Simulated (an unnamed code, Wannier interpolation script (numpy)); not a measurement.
# LuSe: cost and accuracy of the Hall conductivities, part 2 of 2

Aim: repeat the whole chain for LuSe with tighter settings, and see what each step buys.

unnamed code; PBE, plane waves, spinors with spin–orbit coupling; Wannier interpolation.

So far. Step 8 (The state with spin–orbit coupling, the unnamed code): Against the run before, the free energy moves by 1.3 meV an atom.

## (9) The Wannier set

Level of this step: PBE plane-wave DFT on spinors with spin-orbit coupling, PAW potentials; Wannier functions (unnamed code).

The Wannier step is made anew for this run.

Trial orbitals: Lu 6s, Lu 5d, Lu 4f, Se 4s and Se 4p (34 spinor functions). The windows are counted from the Fermi energy of the run before: outer to 12.1 eV above it, frozen to 0.4 eV.

Contents of input.yaml:

```yaml
crystal:
  lattice:
    - [0.0, 2.788, 2.788]
    - [2.788, 0.0, 2.788]
    - [2.788, 2.788, 0.0]
  atoms:
    - { symbol: Lu, position: [0.0, 0.0, 0.0] }
    - { symbol: Se, position: [0.5, 0.5, 0.5] }
kpoints:
  mp_grid: { grid: [8, 8, 8] }
scf:
  occupations: { method: fermi_dirac, width: 0.05 }
  n_extra_bands: 13
  max_iter: 120
hamiltonian:
  xc: pbe
magnetization:
  noncollinear: true
  spin_orbit: true
checkpoint:
  read: ck
output:
  wannier:
    kmesh: [5, 5, 5]
    projections:
      - { species: Lu, l: s, shell: 6 }
      - { species: Lu, l: d, shell: 5 }
      - { species: Lu, l: f, shell: 4 }
      - { species: Se, l: s, shell: 4 }
      - { species: Se, l: p, shell: 4 }
    seedname: w
    disentanglement: { window: [0.2, 28.36], frozen_window: [0.2, 16.62] }
```

Started as:

```
dft run input.yaml --threads 4 --pin off --max-ram 9216MiB --backend cpu --events-out ev --progress --plain --runs-dir out
```

Numbers of over 12 decimals in the logs are rounded to 6 here.

Output:

```text
[...]
Crystal: 2 atoms, lattice volume = 43.342 Å³
Basis set: ecut = 420 eV, 869 PW (Γ)
Bands: 54, of which v1, the nominal top of the filled ones, is band 41 counted from 1 (40 counted from 0)
Symmetry: 48 space group operations + 48 with time reversal
[...]
k-points: 29 of 512
Projection manifold: j_resolved (fully-relativistic pseudo-atomic orbitals)
[...]
k-point 0: bands = [... 37 lower, 13.4471, 13.4471, 13.4471, 15.9677, 15.9677, 15.9677, 15.9677, 16.1453, ... 9 higher]
  k-point 1: bands = [... 37 lower, 12.7054, 12.8939, 12.8939, 16.1138, 16.1138, 16.3284, 16.3284, 16.4121, ... 9 higher]
  k-point 2: bands = [... 37 lower, 11.8819, 12.0250, 12.0250, 16.3716, 16.3716, 17.1330, 17.1330, 17.1565, ... 9 higher]
  k-point 28: bands = [... 37 lower, 10.9686, 11.0543, 11.0543, 17.1697, 17.1697, 17.3176, 17.3176, 17.9900, ... 9 higher]
[key lines of the parts left out:]
SCF converged after 2 iterations
Magnetization: |M| = 0.0000 μB,  M = (+0.0000, +0.0000, +0.0000) μB
Free energy (F): -20221.837409 eV
Fermi energy:    16.241934 eV
```

Elapsed: 8.9 s, on 4 threads of Intel Xeon Platinum 8488C (Sapphire Rapids), shared host; peak memory 0.9 GiB.

The run wrote the overlaps, projections and energies for the next step.

## (10) Sums over the zone

The script again builds its own model from the overlaps and sums it.

Contents of berry.in:

```
seed = w
model = projections
fermi_energy = 16.24193
temperature = 300
threads = 4
electrons = 23
meshes = 25 25 25  50 50 50  80 80 80
reduce_mesh = true
outer_window = 0.2 28.23
frozen_window = 0.2 16.87
subspace_iterations = 15
spread_steps = 150
start = atomic
broadening = 0.1
bands_file = bands.tsv
path = 0 0 0  0.5 0 0.5  0.625 0.25 0.625  0.375 0.375 0.75  0 0 0  0.5 0.5 0.5
check_window = 0.63
```

Started as:

```
python berry.py berry.in
```

Output:

```text
Wannier interpolation of Berry-phase quantities

 bands 62, functions 34, k-points 125 (5 5 5), neighbours 8
 states in the outer window: 36 to 42; frozen: 22 to 30
 subspace: Omega_I = 37.4783 A^2 after 15 iterations; least singular value of the projections 3.40e-01; spread descent 28 steps; share on the trial orbitals 0.9960
 total spread 44.6542 A^2
   n      centre (A)                     spread (A^2)
   1    0.0000    0.0000    0.0000     3.5837
   2    0.0000    0.0000    0.0000     3.5837
   3    0.0000    0.0000    0.0000     1.8714
   4    0.0000    0.0000    0.0000     1.8714
   5    0.0000    0.0000    0.0000     2.2842
   6    0.0000    0.0000    0.0000     2.2842
[...]
sums are averaged over 96 operations of the point group (48 with time reversal)
 Fermi level of the model for 23 electrons at 300 K: 16.3538 eV (+112 meV from the typed one)

 bands on the path within 0.63 eV of the Fermi level: miss against the run's own, r.m.s. 145.2 meV, largest 995 meV (312 levels)
 model ready after 11 s

 anomalous Hall conductivity at the Fermi level (S/cm)
   mesh            T = 0: yz          zx          xy    |  T: yz          zx          xy       seconds   points summed
   25   25   25          0.0         0.0         0.0  |         0.0         0.0         0.0      10.5     15625
   50   50   50          0.0         0.0         0.0  |         0.0         0.0         0.0       4.1      5875
   80   80   80          0.0         0.0         0.0  |         0.0         0.0         0.0      12.1     18125
 mesh 25 25 25: spin Hall z:xy x:yz y:zx    -188.5    -188.5    -188.5; orbital    -262.4    -262.4    -262.4; Nernst   0.000   0.000   0.000
 mesh 50 50 50: spin Hall z:xy x:yz y:zx    -205.0    -205.0    -205.0; orbital    -252.0    -252.0    -252.0; Nernst   0.000   0.000   0.000
 mesh 80 80 80: spin Hall z:xy x:yz y:zx    -195.9    -195.9    -195.9; orbital    -257.7    -257.7    -257.7; Nernst   0.000   0.000   0.000
 largest part removed by the averaging on the shifted mesh 25 25 25 (noise of model and mesh): ahc 0, shc 7, ohc 18

 at the Fermi level, T = 300 K: states below 23.001, density of states 0.768 /eV a cell
[...]
plasma energies xx yy zz (eV):    7.367    7.367    7.367
[...]
spin Hall conductivity ((hbar/e) S/cm); rows current, columns field
   x         0.0        0.0        0.0
             0.0        0.0     -195.9
             0.0      195.9        0.0
   y         0.0        0.0      195.9
             0.0        0.0        0.0
          -195.9        0.0        0.0
   z         0.0     -195.9        0.0
           195.9        0.0        0.0
             0.0        0.0        0.0
 orbital (atom-centred) Hall conductivity ((hbar/e) S/cm); rows current, columns field
   x         0.0        0.0        0.0
             0.0        0.0     -257.7
             0.0      257.7        0.0
   y         0.0        0.0      257.7
             0.0        0.0        0.0
          -257.7        0.0        0.0
   z         0.0     -257.7        0.0
           257.7        0.0        0.0
             0.0        0.0        0.0
[...]
done after 37 s
```

It took 38 s on 4 threads; peak memory 0.47 GiB; 2 min of CPU time.

The model misses the run's bands near the Fermi energy by more than 50 meV r.m.s. or 400 meV, so its sums are not taken as properties.

Read from the output:

```yaml
least_singular_value_of_the_projections: 0.3402
miss_along_the_path_near_the_fermi_energy_r_m_s: 0.1452 eV
miss_along_the_path_near_the_fermi_energy_largest: 0.9953 eV
```

## (11) Results

```
comparison : none obtained
```

In words: Fewer than two runs gave values that stand (420 eV, SCF 5×5×5, Wannier 4×4×4: the model missed its limits, 420 eV, SCF 7×7×7, Wannier 4×4×4: the model missed its limits and 420 eV, SCF 8×8×8, Wannier 5×5×5: the model missed its limits), so the series gives no comparison.

[Logs and program files are shortened in this print: banners, set-up blocks, solver, clock and traceback lines can be left out without a mark of their own.]

[Logs are printed without paths, hosts, clocks, repeated set-up lines and the standing remarks that a program may print on its own settings, such as how far it seeks lower states.]

[Hosts, paths, dates, database ids (printed as entryN), source tags and the programs' standing remarks are cut or masked in the printed files.]

[Where a cell is said to come from a database of computed structures, the database is the Materials Project.]

[Lattice constants of own cells that a recipe calls measured were typed without a cited source.]
